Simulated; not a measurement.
# AlN: convergence and level of theory in optics, part 2 of 2

How far do the settings move the optical read-outs of AlN?

DFT, PBE, plane-wave PAW, default files, scalar-relativistic, independent-particle optical response without local fields.

So far, electronic dielectric constant ε∞, mean over x, y and z (by symmetry where fewer were run): step 2 (spectrum) 4.73.

In doubt: masses and optical values from hybrid runs of this build are listed as unsure, which bears on optical spectra.

## 6. Functional LDA

The cell stays as it is, so only the potential changes with the functional.

This step: DFT, LDA, plane-wave PAW, default files, scalar-relativistic, independent-particle optical response without local fields.

File input.yaml:

```yaml
crystal:
  lattice:
    - [0.0, 2.1839935596, 2.1839935596]
    - [2.1839935596, 0.0, 2.1839935596]
    - [2.1839935596, 2.1839935596, 0.0]
  atoms:
    - { symbol: Al, position: [0.0, 0.0, 0.0] }
    - { symbol: "N", position: [0.25, 0.25, 0.25] }
kpoints:
  mp_grid: { grid: [9, 9, 9] }
scf:
  occupations: { method: fixed }
hamiltonian:
  xc: lda
  pseudopotentials: { kind: paw }
output:
  optics:
    e_range: [0, 20]
    de: 0.05
    sigma: 0.1
    nscf_kmesh: { grid: [12, 12, 12] }
    bands: { spectra_wanted_up_to: 20 }
```

Launch:

```console
$ dft run input.yaml --threads 4 --pin off --max-ram 8192MiB --backend cpu --events-out ev --progress --plain --runs-dir out
```

Numbers of over 12 decimals in the logs are rounded to 6 here.

What it wrote:

```text
[...]
Crystal: 2 atoms, lattice volume = 20.835 Å³
Basis set: ecut = 420 eV, 411 PW (Γ)
Bands: 8, of which v1, the nominal top of the filled ones, is band 4 counted from 1 (3 counted from 0)
[...]
k-points: 35 of 729 (time reversal used)
[...]
SCF 1 converged in 7 iterations: F = -889.807729 eV  dr2 = 2.10e-13
[...]
SCF converged after 7 iterations
Free energy (F): -889.807729 eV
[...]
Fermi energy:    6.676008 eV
[...]
(head of the table of spectra)
# eps_inf(xx yy zz) = 4.794661 4.794661 4.794661
# eps_inf_bands = all
# eps_inf_summed_bands(xx yy zz) = 4.760304 4.760304 4.760304
# eps_inf_completed(xx yy zz) = 4.794661 4.794661 4.794661
# k_sum = mesh_cells
# eps2_relative_error = 0.0007
# eps_inf_relative_error = 0.0038
# f_sum_n_eff(xx yy zz) = 6.236540 6.236540 6.236540 of n_electrons = 8.000000
# f_sum_n_eff_momentum_only(xx yy zz) = 6.652149 6.652149 6.652149
# n_bands = 16
# n_bands_set_by = photon_energy
# valid_up_to_ev = 30.709979
# evaluated_top_ev = 49.500000
# all_electron_strengths = true
# band_completion = completed
# lanczos_steps = 8
# wanted_up_to_ev = 20.000000
# change_inside_cells = 0.0009 (estimated)
```

Wall time 3 s (4 threads of Arm Neoverse V2, shared host); peak memory 0.46 GiB; 9.9 s of CPU time.

This step gave:

| Property | Result |
| --- | --- |
| electronic dielectric constant ε∞, mean over x, y and z (by symmetry where fewer were run) | 4.795 |
| absorption onset, first axis (α over 10⁴ cm⁻¹, or the direct gap if that lies higher) | 4.229 eV |
| main peak of Im epsilon, first axis | 7.925 eV |
| least direct gap on the mesh | 4.229 eV |
| spectra valid up to | 30.71 eV |
| program's estimate of the k-sum error in Im epsilon | 0.07 % |
| electrons in the f-sum | 6.237 |

The Im ε has structure finer than the step of the table below, so its rows give means over 0.5 eV, whole bins alone (the curve runs from 0 to 20 eV). Peaks (eV: height): base run 8.00: 8.89, 9.85: 5.22, 11.25: 7.26, 12.75: 6.47; functional LDA 7.95: 9.17, 9.75: 5.39, 11.10: 7.51, 12.55: 6.77.

The runs together. Table of Im ε by photon energy; means over each step:

```
photon energy (eV)  base run  functional LDA
               3.5         0               0
               4.0    0.0366          0.0188
               4.5     0.579           0.533
               5.0      1.19            1.33
               5.5      2.90            3.08
               6.0      4.13            4.32
               6.5      5.43            5.69
               7.0      7.36            7.68
               7.5      7.65            8.05
               8.0      8.19            8.12
               8.5      4.34            3.77
               9.0      2.87            3.22
               9.5      4.65            4.98
              10.0      4.70            4.70
              10.5      4.33            5.01
              11.0      5.86            6.63
              11.5      5.90            5.53
              12.0      5.70            5.96
              12.5      5.97            6.28
              13.0      5.19            4.27
              13.5      3.35            3.08
              14.0      2.96            2.88
              14.5      2.76            2.59
              15.0      1.88            1.66
              15.5      1.33            1.24
              16.0      1.12            1.08
              16.5     0.982           0.923
              17.0     0.820           0.774
              17.5     0.714           0.681
              18.0     0.567           0.503
              18.5     0.418           0.389
              19.0     0.376           0.378
              19.5     0.373           0.363
```

ε∞ goes from 4.73 to 4.79, the least direct gap goes from 4.19 to 4.23 eV, the onset goes from 4.19 to 4.23 eV and the main peak goes from 8.00 to 7.93 eV, at about the same cost.

## 7. Functional PBEsol

The geometry of step 2 again, with the functional changed.

This step: DFT, PBEsol, plane-wave PAW, default files, scalar-relativistic, independent-particle optical response without local fields.

Changes to input.yaml since step 6:

```diff
@@ -13,3 +13,3 @@
 hamiltonian:
-  xc: lda
+  xc: pbesol
   pseudopotentials: { kind: paw }
```

What it wrote:

```text
[...]
Crystal: 2 atoms, lattice volume = 20.835 Å³
Basis set: ecut = 420 eV, 411 PW (Γ)
Bands: 8, of which v1, the nominal top of the filled ones, is band 4 counted from 1 (3 counted from 0)
[...]
k-points: 35 of 729 (time reversal used)
[...]
SCF 1 converged in 7 iterations: F = -905.913172 eV  dr2 = 7.20e-14
[...]
SCF converged after 7 iterations
Free energy (F): -905.913172 eV
[...]
Fermi energy:    6.872481 eV
[...]
(head of the table of spectra)
# eps_inf(xx yy zz) = 4.826151 4.826151 4.826151
# eps_inf_bands = all
# eps_inf_summed_bands(xx yy zz) = 4.792446 4.792446 4.792446
# eps_inf_completed(xx yy zz) = 4.826151 4.826151 4.826151
# k_sum = mesh_cells
# eps2_relative_error = 0.0006
# eps_inf_relative_error = 0.0038
# f_sum_n_eff(xx yy zz) = 6.264377 6.264377 6.264377 of n_electrons = 8.000000
# f_sum_n_eff_momentum_only(xx yy zz) = 6.662328 6.662328 6.662328
# n_bands = 16
# n_bands_set_by = photon_energy
# valid_up_to_ev = 30.787279
# evaluated_top_ev = 49.850000
# all_electron_strengths = true
# band_completion = completed
# lanczos_steps = 8
# wanted_up_to_ev = 20.000000
# change_inside_cells = 0.0008 (estimated)
```

It took 2.9 s on 4 threads; peak memory 0.46 GiB; 9.9 s of CPU time.

Numbers from this step:

```
electronic dielectric constant ε∞, mean over x, y and z (by symmetry where fewer were run) : 4.826
absorption onset, first axis (α over 10⁴ cm⁻¹, or the direct gap if that lies higher)      : 4.117 eV
main peak of Im epsilon, first axis                                                        : 7.911 eV
least direct gap on the mesh                                                               : 4.117 eV
spectra valid up to                                                                        : 30.79 eV
program's estimate of the k-sum error in Im epsilon                                        : 0.06 %
electrons in the f-sum                                                                     : 6.264
```

The Im ε has structure finer than the step of the table below, so its rows give means over 0.5 eV, whole bins alone (the curve runs from 0 to 20 eV). Peaks (eV: height): base run 8.00: 8.89, 9.85: 5.22, 11.25: 7.26, 12.75: 6.47; functional PBEsol 7.90: 9.08, 9.75: 5.35, 11.15: 7.26, 12.65: 6.49.

The runs together. Table of Im ε by photon energy; means over each step:

```
photon energy (eV)  base run  functional PBEsol
               3.5         0                  0
               4.0    0.0366             0.0822
               4.5     0.579              0.657
               5.0      1.19               1.52
               5.5      2.90               3.23
               6.0      4.13               4.44
               6.5      5.43               5.84
               7.0      7.36               7.74
               7.5      7.65               7.96
               8.0      8.19               7.97
               8.5      4.34               3.76
               9.0      2.87               3.24
               9.5      4.65               4.92
              10.0      4.70               4.56
              10.5      4.33               4.70
              11.0      5.86               6.33
              11.5      5.90               5.59
              12.0      5.70               5.90
              12.5      5.97               6.09
              13.0      5.19               4.64
              13.5      3.35               3.18
              14.0      2.96               2.96
              14.5      2.76               2.66
              15.0      1.88               1.74
              15.5      1.33               1.27
              16.0      1.12               1.10
              16.5     0.982              0.959
              17.0     0.820              0.793
              17.5     0.714              0.695
              18.0     0.567              0.537
              18.5     0.418              0.400
              19.0     0.376              0.376
              19.5     0.373              0.368
```

ε∞ goes from 4.73 to 4.83, the least direct gap goes from 4.19 to 4.12 eV, the onset goes from 4.19 to 4.12 eV and the main peak goes from 8.00 to 7.91 eV, at about the same cost.

## 8. The ladder

Times are for 4 threads of Arm Neoverse V2, shared host. The runs compared:

```
no.                                                        run  electronic dielectric constant ε∞, mean over x, y and z (by symmetry where fewer were run)  least direct gap on the mesh (eV)     time  memory (GiB)
  1                                                   spectrum                                                                                       4.726                              4.186    3.3 s          0.46
  2  base functional on a coarse mesh, 9×9×9 (k not converged)                                                                                       4.702                              4.185   0.91 s          0.25
  3                             hybrid HSE06 (k not converged)                                                                                       3.931                              5.560  2.6 min          0.58
  4                                          functional r2SCAN                                                                                       4.248                              4.853    4.1 s          0.52
  5                                             functional LDA                                                                                       4.795                              4.229      3 s          0.46
  6                                          functional PBEsol                                                                                       4.826                              4.117    2.9 s          0.46
```

## 9. Results

- electronic dielectric constant ε∞, mean over x, y and z (by symmetry where fewer were run) (independent particles): 4.73
- absorption onset, first axis (α over 10⁴ cm⁻¹, or the direct gap if that lies higher): 4.19 eV
- main peak of Im epsilon, first axis: 8.00 eV

In words: ε∞ moves most in “hybrid HSE06, against base functional on a coarse mesh, 9×9×9” (-16 %), “functional r2SCAN” (-10 %) and “functional PBEsol” (+2 %). Absorption passes 10⁴ cm⁻¹ from the direct gap on, 4.19 eV, in the ultraviolet, so the visible is passed. Across the runs of step 8 the electronic dielectric constant ε∞, mean over x, y and z (by symmetry where fewer were run) runs from 3.93 (hybrid HSE06 (k not converged)) to 4.83 (functional PBEsol), while the wall time spans a factor of 169. Excitons and phonon-assisted transitions are missing, and so are local fields; PBE gaps are as a rule too small, which pulls the onset down and ε∞ up. In the base run ε includes the program's bounded estimate of what the bands above those summed add.

[Logs are printed without paths, hosts, clocks, repeated set-up lines and the standing remarks that a program may print on its own settings, such as how far it seeks lower states.]

[Hosts, paths, dates, database ids (printed as entryN), source tags and the programs' standing remarks are cut or masked in the printed files.]
